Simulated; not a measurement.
**GdTl3: parallel and opposed starts**

Wanted: the moments of GdTl3 and the energy of each order that was tried.

Main program and level: unnamed code; PBE with U = 6 eV on Gd f; plane-wave spin-polarised DFT, collinear, default PAW files, self-consistent single point.

### 1. The starting structure

The structure is cubic, space group Pm-3m (No. 221). Conventional cell: a = 4.690 Å, b = 4.690 Å, c = 4.690 Å, α = 90.00°, β = 90.00°, γ = 90.00°. Nearest to Gd lie 12 Tl at 3.32 Å. Tl has 4 Gd at 3.32 Å and 8 Tl at 3.32 Å nearest. Farther neighbours are not listed.

### 2. Start 1: ferro +

A self-consistent run from these starting moments shows which magnetic state they lead to.

All moments start parallel, the simplest order.

input.yaml reads:

```yaml
crystal:
  lattice:
    - [4.69, 0.0, 0.0]
    - [0.0, 4.69, 0.0]
    - [0.0, 0.0, 4.69]
  atoms:
    - { symbol: Gd, position: [0.0, 0.0, 0.0], spin: 7.0 }
    - { symbol: Tl, position: [0.0, 0.5, 0.5] }
    - { symbol: Tl, position: [0.5, 0.0, 0.5] }
    - { symbol: Tl, position: [0.5, 0.5, 0.0] }
magnetization:
  spin_polarized: true
kpoints:
  mp_grid: { grid: [8, 8, 8] }
hamiltonian:
  xc: pbe
  hubbard: { sites: [{ species: Gd, l: f, u_eff: 6.0 }] }
scf:
  occupations: { method: fermi_dirac, width: 0.1 }
  lower_state_search: "off"
checkpoint:
  write: ground.run
  compress: false
  write_wavefunctions: false
  write_every: 100000
output:
  write_density: true
  write_potential: true
  elf: true
  volumetric_format: npy
```

On the command line:

```sh
dft run input.yaml --threads 2 --pin off --max-ram 5120MiB --backend cpu --events-out ev --progress --plain --runs-dir out
```

Numbers of over 12 decimals in the logs are rounded to 6 here.

What it wrote:

```text
Gd: projections on atomic orbitals take those of the free atom [Kr 4d10] 4f7 5s2 5p6 5d1 6s2, of charge +0.00 (hamiltonian.pseudopotentials.projection_atoms); the dataset's partial waves leave at most 2.5e-4 of an orbital's norm unspanned inside its sphere
Tl: projections on atomic orbitals take those of the free atom [Xe 4f14] 5d10 6s2 6p1, of charge +0.00 (hamiltonian.pseudopotentials.projection_atoms); the dataset's partial waves leave at most 3.0e-5 of an orbital's norm unspanned inside its sphere
Engine: dft, aarch64-unknown-linux-gnu
Pseudopotentials: kind: paw
Pseudopotential: Gd, paw, valence charge 18, recommended cutoff 420 eV (normal), Gd.paw
Pseudopotential: Tl, paw, valence charge 13, recommended cutoff 420 eV (normal), Tl.paw
Functional definition: PBE
  parameter kappa = 0.804
  parameter beta = 0.066725
  exchange = pbe_x(kappa = kappa, mu = beta*pi^2/3)
  correlation = pbe_c(beta = beta)
Crystal: 4 atoms, lattice volume = 103.162 Å³
Basis set: ecut = 420 eV, 2007 PW (Γ)
Bands: 39, of which v1, the nominal top of the filled ones, is band 29 counted from 1 (28 counted from 0)
Symmetry: 48 space group operations
Space group: Pm-3m (ITA 221), of the structure as read, at distance tolerance 4.7e-5 Å
Magnetic group: BNS 221.92 (UNI 1594), of the structure as read, at distance tolerance 4.7e-5 Å
k-points: 35 of 512
Non-local potential: Gd, projectors of the file, l = 0: 3, l = 1: 2, l = 2: 2, l = 3: 3
Non-local potential: Tl, projectors of the file, l = 0: 2, l = 1: 2, l = 2: 2, l = 3: 1
PAW form: soft (Blöchl's): semilocal exchange-correlation on the pseudo side does not see the compensation charge
PAW one-centre angular grid: Gd, 590 points (default); XC on 64 Gauss nodes
PAW one-centre angular grid: Tl, 590 points (default); XC on 64 Gauss nodes
Initial density: superposition of atomic densities (chi_scale 0.1, normalization cell)
Starting moments: Σ|m| = 7 μB on 1 of 4 sites
Initial wavefunctions: pseudopotential atomic-orbital guess
Functional: x = pbe(κ = 0.804, μ = 0.219515), c = pbe(β = 0.066725)
iter 1 solved again at ethr=3.03e-3 eV; its pass at ethr=3.10e-3 eV (dr2=1.73e0 eV) is discarded
SCF iter   1: F=—  HF=-43663.070056 eV  |F-HF|=—  |Δ(HF+E_count)|=         —  Δρ=1.71e-1 (↑1.36e-1 ↓1.71e-1)  dr2=1.73e0  dr2_m=2.21e1  M=7.556 μB ∫|m|=7.708 μB  β_m=1.00  ethr=3.03e-3  ⟨swp⟩=1.0  Hψ=13789  notcnv=0
preconditioner: auto → Kerker (q_TF=auto, 2.471 Å⁻¹)  [metal: Δε(μ)=0.014 eV  Ē_g=12.873 eV  σ=0.100 eV  W_gap=0.04  n_scr=26 (ndim 8)  ℏωp=27.1 eV  f_vac=0.000  D(μ)=1.91/eV (n_scr^D=6)]
spin=Collinear: Kerker preconditioning applied to the charge; magnetization (m = ρ↑ − ρ↓) channel mixes plain (no charge-response kernel on spin).
SCF iter   2: F=—  HF=-43658.924693 eV  |F-HF|=—  |Δ(HF+E_count)|=    4.15e0  Δρ=2.46e-2 (↑9.05e-3 ↓2.46e-2)  dr2=8.02e-1  dr2_m=1.37e-1  M=7.304 μB ∫|m|=7.469 μB  β_m=0.30  ethr=3.03e-3  ⟨swp⟩=2.6  Hψ=5746  notcnv=0  defer=3
SCF iter   3: F=—  HF=-43662.487529 eV  |F-HF|=—  |Δ(HF+E_count)|=    3.56e0  Δρ=1.23e-2 (↑1.23e-2 ↓1.17e-2)  dr2=6.24e-2  dr2_m=1.22e-1  M=7.286 μB ∫|m|=7.441 μB  β_m=0.30  ethr=1.41e-3  ⟨swp⟩=2.5  Hψ=5928  notcnv=0  defer=3
SCF iter   4: F=—  HF=-43664.049665 eV  |F-HF|=—  |Δ(HF+E_count)|=    1.56e0  Δρ=7.74e-3 (↑7.74e-3 ↓7.27e-3)  dr2=1.87e-2  dr2_m=4.99e-2  M=7.268 μB ∫|m|=7.414 μB  β_m=0.30  ethr=1.10e-4  ⟨swp⟩=2.7  Hψ=6114  notcnv=0  defer=6
SCF iter   5: F=—  HF=-43664.777095 eV  |F-HF|=—  |Δ(HF+E_count)|=   7.27e-1  Δρ=6.52e-3 (↑6.52e-3 ↓4.05e-3)  dr2=6.16e-3  dr2_m=2.55e-2  M=7.256 μB ∫|m|=7.398 μB  β_m=0.30  ethr=3.28e-5  ⟨swp⟩=2.3  Hψ=5276  notcnv=0  defer=7
SCF iter   6: F=—  HF=-43665.120801 eV  |F-HF|=—  |Δ(HF+E_count)|=   3.44e-1  Δρ=4.41e-3 (↑4.41e-3 ↓2.65e-3)  dr2=2.52e-3  dr2_m=1.15e-2  M=7.246 μB ∫|m|=7.385 μB  β_m=0.30  ethr=1.08e-5  ⟨swp⟩=2.0  Hψ=5312  notcnv=0  defer=7
SCF iter   7: F=—  HF=-43665.290043 eV  |F-HF|=—  |Δ(HF+E_count)|=   1.69e-1  Δρ=2.47e-3 (↑1.97e-3 ↓2.47e-3)  dr2=4.17e-4  dr2_m=4.55e-3  M=7.237 μB ∫|m|=7.372 μB  β_m=0.30  ethr=4.43e-6  ⟨swp⟩=2.0  Hψ=5163  notcnv=0  defer=7
SCF iter   8: F=—  HF=-43665.373771 eV  |F-HF|=—  |Δ(HF+E_count)|=   8.37e-2  Δρ=1.59e-3 (↑1.52e-3 ↓1.59e-3)  dr2=5.91e-5  dr2_m=2.27e-3  M=7.232 μB ∫|m|=7.363 μB  β_m=0.30  ethr=7.32e-7  ⟨swp⟩=2.0  Hψ=4990  notcnv=0  defer=7
Mixer restart at iter 8: flushing history
spin-set hold released at iteration 8 (site moments contracting): the magnetisation degrees of freedom join the quasi-Newton model from the next iteration; the mixer history was flushed
SCF iter   9: F=—  HF=-43665.416149 eV  |F-HF|=—  |Δ(HF+E_count)|=   4.24e-2  Δρ=1.05e-3 (↑1.01e-3 ↓1.05e-3)  dr2=3.87e-5  dr2_m=9.93e-4  M=7.227 μB ∫|m|=7.356 μB  β_m=0.65  ethr=1.04e-7  ⟨swp⟩=2.0  Hψ=5100  notcnv=0  defer=10
SCF iter  10: F=—  HF=-43665.458662 eV  |F-HF|=—  |Δ(HF+E_count)|=   4.25e-2  Δρ=3.63e-4 (↑3.63e-4 ↓1.08e-4)  dr2=8.90e-5  dr2_m=4.85e-5  M=7.213 μB ∫|m|=7.336 μB  β_m=0.71  ethr=6.80e-8  ⟨swp⟩=3.0  Hψ=7124  notcnv=0  defer=10
SCF iter  11: F=—  HF=-43665.458660 eV  |F-HF|=—  |Δ(HF+E_count)|=   2.00e-6  Δρ=6.18e-5 (↑6.18e-5 ↓5.56e-5)  dr2=4.97e-6  dr2_m=2.62e-6  M=7.213 μB ∫|m|=7.334 μB  β_m=0.77  ethr=6.80e-8  ⟨swp⟩=2.0  Hψ=4774  notcnv=0  defer=5
SCF iter  12: F=—  HF=-43665.458661 eV  |F-HF|=—  |Δ(HF+E_count)|=   5.30e-7  Δρ=5.95e-5 (↑5.95e-5 ↓2.23e-5)  dr2=6.44e-6  dr2_m=7.50e-7  M=7.212 μB ∫|m|=7.333 μB  β_m=0.71  ethr=8.73e-9  ⟨swp⟩=2.0  Hψ=4754  notcnv=0  defer=5
SCF iter  13: F=—  HF=-43665.458659 eV  |F-HF|=—  |Δ(HF+E_count)|=   1.55e-6  Δρ=2.43e-5 (↑2.43e-5 ↓1.18e-5)  dr2=1.41e-6  dr2_m=1.45e-7  M=7.212 μB ∫|m|=7.332 μB  β_m=0.85  ethr=8.73e-9  ⟨swp⟩=2.0  Hψ=4698  notcnv=0  defer=5
SCF iter  14: F=—  HF=-43665.458659 eV  |F-HF|=—  |Δ(HF+E_count)|=   3.41e-7  Δρ=5.19e-6 (↑5.19e-6 ↓3.81e-6)  dr2=1.25e-7  dr2_m=6.57e-9  M=7.211 μB ∫|m|=7.332 μB  β_m=0.93  ethr=2.47e-9  ⟨swp⟩=2.0  Hψ=4730  notcnv=0  defer=5
SCF iter  15: F=-43665.458659 eV  HF=-43665.458659 eV  |F-HF|=2.12e-9  |Δ(HF+E_count)|=   1.22e-8  Δρ=9.82e-7 (↑9.82e-7 ↓8.40e-7)  dr2=7.58e-9  dr2_m=1.69e-11  M=7.211 μB ∫|m|=7.332 μB  ethr=1.75e-10  ⟨swp⟩=4.7  Hψ=7834  notcnv=0
SCF 1 converged in 15 iterations: F = -43665.458659 eV  dr2 = 7.58e-9
  greatest PAW one-centre occupation: 0.998 electrons in one spin orbital (limit 2), on the Gd atom at site 0 (counted from 0), in its partial waves of l = 0
SCF converged after 15 iterations
Magnetization: 7.2113 μB (32.1056 up, 24.8944 down)
Absolute magnetization: 7.3316 μB (∫|ρ↑−ρ↓|, with the PAW one-centre terms)
Spin contamination: 0.0446 ħ² per cell (⟨S²⟩ above its minimum at these occupations)
Per-site moments (μB) at R_I (Å): [(7.155392, 1.367986), (-0.00829096, 1.367986), (-0.00829096, 1.367986), (-0.00829096, 1.367986)]
Free energy (F): -43665.458659 eV
Harris-Foulkes:  -43665.458659 eV  (|F-HF|=2.12e-9)
Internal energy: -43665.401810 eV  (E = F + TS)
E sigma→0 (E₀):  -43665.430234 eV
Entropy (-TS):   -0.056849 eV (-14.212 meV/atom)
Fermi energy:    13.119103 eV
--- Per-component energies (eV) ---
  E_band       = 73.620174
  E_kinetic    = 1412.687464
  E_local      = -4375.158771  (includes V_loc(G=0)·N_el)
  E_nonlocal   = 1234.984250
  E_hartree    = 1715.238364
  E_xc         = -927.596986
  E_vxc        = -683.030562  (∫ρ·V_xc dr)
  E_hubbard    = 0.057502  (on-site DFT+U / exact-exchange correction)
  E_vhub       = -20.923157  (the Hubbard potential's part of the band-sum identity)
  E_paw        = -36943.754989  (= ΣΔE_a)
  E_vpaw       = -925.416606  (= ΣTr[D̂ρ^β])
  E_aug_tail   = 0.000101  (compensation charges beyond the density's cutoff)
  E_ewald      = -5781.858745
  E_smearing   = -0.056849  (= −TS)
  E_closure    = -0.000000  (closes the sum)
  Σ components = -43665.458659   (vs F -43665.458659, Δ=0.00e0)
--- Band table (eV; the first three rows and the last of 70) ---
  k-point 0 ↑: bands = [... 25 lower, 4.5289, 4.5296, 9.1511, 9.1511, 11.7991, 11.7991, 11.7991, 15.0594, ... 6 higher]
  k-point 1 ↑: bands = [... 25 lower, 4.5303, 4.5305, 8.5417, 9.2230, 11.8125, 11.8125, 12.2298, 14.7247, ... 6 higher]
  k-point 2 ↑: bands = [... 25 lower, 4.5351, 4.5351, 7.3839, 9.4290, 11.8101, 11.8101, 12.9666, 13.4881, ... 6 higher]
  k-point 34 ↓: bands = [... 25 lower, 11.1610, 15.7658, 15.7658, 15.7658, 15.8027, 15.8027, 15.8027, 15.8599, ... 6 higher]
Occupation matrices written to <dir>
```

It took 14 s on 2 threads of Arm Neoverse V1, shared host; peak memory 0.56 GiB; 28 s of CPU time.

Reading the cycles: dr2 is the Hartree energy of the density residual (eV), the measure of convergence; HF is the Harris–Foulkes estimate of the energy, which meets the free energy F at convergence.

Site moment by atom:

| atom | site moment (μB) |
| --- | --- |
| Gd1 | 7.16 |
| Tl2 | -0.01 |
| Tl3 | -0.01 |
| Tl4 | -0.01 |

The run ends ferromagnetic, with moments up to 7.16 μB.

Spin density in the ac plane at fractional y = 0.000, with atoms of Gd and Tl within 0.2 Å of it.

Ten even steps from '_' (0 e/Å³) to '@' (13 e/Å³), each cell a mean:
```
##--____________________..++
..________________________..
____________________________
____________________________
____________________________
____________________________
____________________________
____________________________
____________________________
____________________________
____________________________
____________________________
==::______________________--
@@==____________________..##
```
Columns run along a (4.7 Å), rows up along c (4.7 Å). Atoms in or near the plane, at fractional coordinates: Gd at (0.00, 0.00), Tl at (0.50, 0.50).

Valence density in the ac plane at fractional y = 0.000, with atoms of Gd and Tl within 0.2 Å of it. It is the smooth field of the valence electrons, not physical close to the nuclei.

Ten even steps from '_' (0 e/Å³) to '@' (13 e/Å³), each cell a mean:
```
%%++..__________________--**
--::____________________..--
____________________________
____________________________
____________......__________
__________..----::..________
__________::++**--..________
__________..==++--..________
____________..::..__________
____________________________
____________________________
::..______________________..
**==..__________________::++
@@**::__________________--%%
```
Columns run along a (4.7 Å), rows up along c (4.7 Å). Atoms in or near the plane, at fractional coordinates: Gd at (0.00, 0.00), Tl at (0.50, 0.50).

ELF in the ac plane at fractional y = 0.000, with atoms of Gd and Tl within 0.2 Å of it. It is the smooth field of the valence electrons, not physical close to the nuclei.

Values, 14 rows by 14 columns, each cell a mean:
```
0.56 0.79 0.75 0.35 0.09 0.14 0.22 0.24 0.19 0.10 0.14 0.55 0.81 0.71
0.81 0.78 0.58 0.21 0.12 0.21 0.28 0.29 0.26 0.17 0.11 0.36 0.69 0.81
0.60 0.49 0.27 0.13 0.21 0.31 0.33 0.33 0.33 0.28 0.16 0.16 0.36 0.55
0.16 0.12 0.12 0.21 0.33 0.35 0.35 0.35 0.35 0.35 0.29 0.16 0.11 0.14
0.09 0.12 0.21 0.33 0.36 0.37 0.34 0.32 0.36 0.37 0.35 0.28 0.17 0.10
0.18 0.22 0.29 0.34 0.37 0.31 0.12 0.08 0.20 0.36 0.35 0.33 0.26 0.19
0.23 0.26 0.31 0.33 0.37 0.22 0.02 0.02 0.08 0.32 0.35 0.33 0.29 0.24
0.21 0.24 0.31 0.34 0.37 0.26 0.06 0.02 0.12 0.34 0.35 0.33 0.28 0.22
0.12 0.16 0.25 0.34 0.36 0.36 0.26 0.22 0.31 0.37 0.35 0.31 0.21 0.14
0.09 0.10 0.14 0.27 0.35 0.36 0.37 0.37 0.37 0.36 0.33 0.21 0.12 0.09
0.39 0.29 0.16 0.14 0.27 0.34 0.34 0.33 0.34 0.33 0.21 0.13 0.21 0.35
0.78 0.71 0.46 0.16 0.14 0.25 0.31 0.31 0.29 0.21 0.12 0.27 0.58 0.75
0.72 0.81 0.71 0.29 0.10 0.16 0.24 0.26 0.22 0.12 0.12 0.49 0.78 0.79
0.27 0.72 0.78 0.39 0.09 0.12 0.21 0.23 0.18 0.09 0.16 0.60 0.81 0.56
```
Columns run along a (4.7 Å), rows up along c (4.7 Å). Atoms in or near the plane, at fractional coordinates: Gd at (0.00, 0.00), Tl at (0.50, 0.50).

### 3. Run 2 (antiferro q=(0,0,1/2) +−)

Wavevectors q are in fractions of the reciprocal vectors of the first cell as typed.

Now an order with opposed moments, at the same cutoff and smearing.

The cell is doubled to 8 atoms to hold this order.

input.yaml, the sections that differ from step 2:

```yaml
crystal:
  lattice:
    - [4.69, 0.0, 0.0]
    - [0.0, 4.69, 0.0]
    - [0.0, 0.0, 9.38]
  atoms:
    - { symbol: Gd, position: [0.0, 0.0, 0.0], spin: 7.0 }
    - { symbol: Gd, position: [0.0, 0.0, 0.5], spin: -7.0 }
    - { symbol: Tl, position: [0.0, 0.5, 0.25] }
    - { symbol: Tl, position: [0.0, 0.5, 0.75] }
    - { symbol: Tl, position: [0.5, 0.0, 0.25] }
    - { symbol: Tl, position: [0.5, 0.0, 0.75] }
    - { symbol: Tl, position: [0.5, 0.5, 0.0] }
    - { symbol: Tl, position: [0.5, 0.5, 0.5] }
kpoints:
  mp_grid: { grid: [8, 8, 4] }
# magnetization, hamiltonian, scf, checkpoint: as in step 2
# output: removed
```

What it wrote:

```text
[...]
Crystal: 8 atoms, lattice volume = 206.323 Å³
Basis set: ecut = 420 eV, 4047 PW (Γ)
Bands: 77, of which v1, the nominal top of the filled ones, is band 57 counted from 1 (56 counted from 0)
Symmetry: 16 space group operations
[...]
k-points: 45 of 256
[...]
Starting moments: Σ|m| = 14 μB on 2 of 8 sites
Starting magnetic order: antiferromagnet; a translation exchanges its spin sublattices: spin-degenerate at every k-point
[...]
SCF iter  18: F=-87330.944379 eV  HF=-87330.944379 eV  |F-HF|=1.76e-9  |Δ(HF+E_count)|=   5.97e-9  Δρ=3.75e-7 (↑3.75e-7 ↓3.75e-7)  dr2=1.60e-9  dr2_m=5.98e-11  M=0.000 μB ∫|m|=14.874 μB  ethr=1.38e-11  ⟨swp⟩=1.0  Hψ=9695  notcnv=0
SCF 1 converged in 18 iterations: F = -87330.944379 eV  dr2 = 1.60e-9
[...]
SCF converged after 18 iterations
an eigenvalue changed by more than its tolerance at an iteration that met the thresholds in force, so the SCF went on 1 time: the last check found none over its tolerance
Magnetization: 0.0000 μB (57.0000 up, 57.0000 down)
Absolute magnetization: 14.8763 μB (∫|ρ↑−ρ↓|, with the PAW one-centre terms)
[...]
Per-site moments (μB) at R_I (Å): [(7.199344, 1.367986), (-7.199344, 1.367986), (-2.485112403946261e-16, 1.367986), (2.380435537359911e-16, 1.367986), (-1.047532022022413e-16, 1.367986), (9.428551554360655e-17, 1.367986), (0.00571367, 1.367986), (-0.00571367, 1.367986)]
Free energy (F): -87330.944379 eV
[...]
Internal energy: -87330.826062 eV  (E = F + TS)
E sigma→0 (E₀):  -87330.885221 eV
Entropy (-TS):   -0.118318 eV (-14.790 meV/atom)
Fermi energy:    13.101355 eV
[...]
Occupation matrices written to <dir>
```

It took 45 s on 2 threads; peak memory 1.3 GiB.

Site moment by atom:

| atom | site moment (μB) |
| --- | --- |
| Gd1 | 7.20 |
| Gd2 | -7.20 |
| Tl3 | 0.00 |
| Tl4 | 0.00 |
| Tl5 | 0.00 |
| Tl6 | 0.00 |
| Tl7 | 0.01 |
| Tl8 | -0.01 |

The run ends antiferromagnetic, with moments up to 7.20 μB, 3.38 meV an atom below the first run in free energy.

[end of part 1 of 2]

[Logs and program files are shortened in this print: banners, set-up blocks, solver, clock and traceback lines can be left out without a mark of their own.]

[Logs are printed without paths, hosts, clocks, repeated set-up lines and the standing remarks that a program may print on its own settings, such as how far it seeks lower states.]

[Hosts, paths, dates, database ids (printed as entryN), source tags and the programs' standing remarks are cut or masked in the printed files.]

[Where a cell is said to come from a database of computed structures, the database is the Materials Project.]
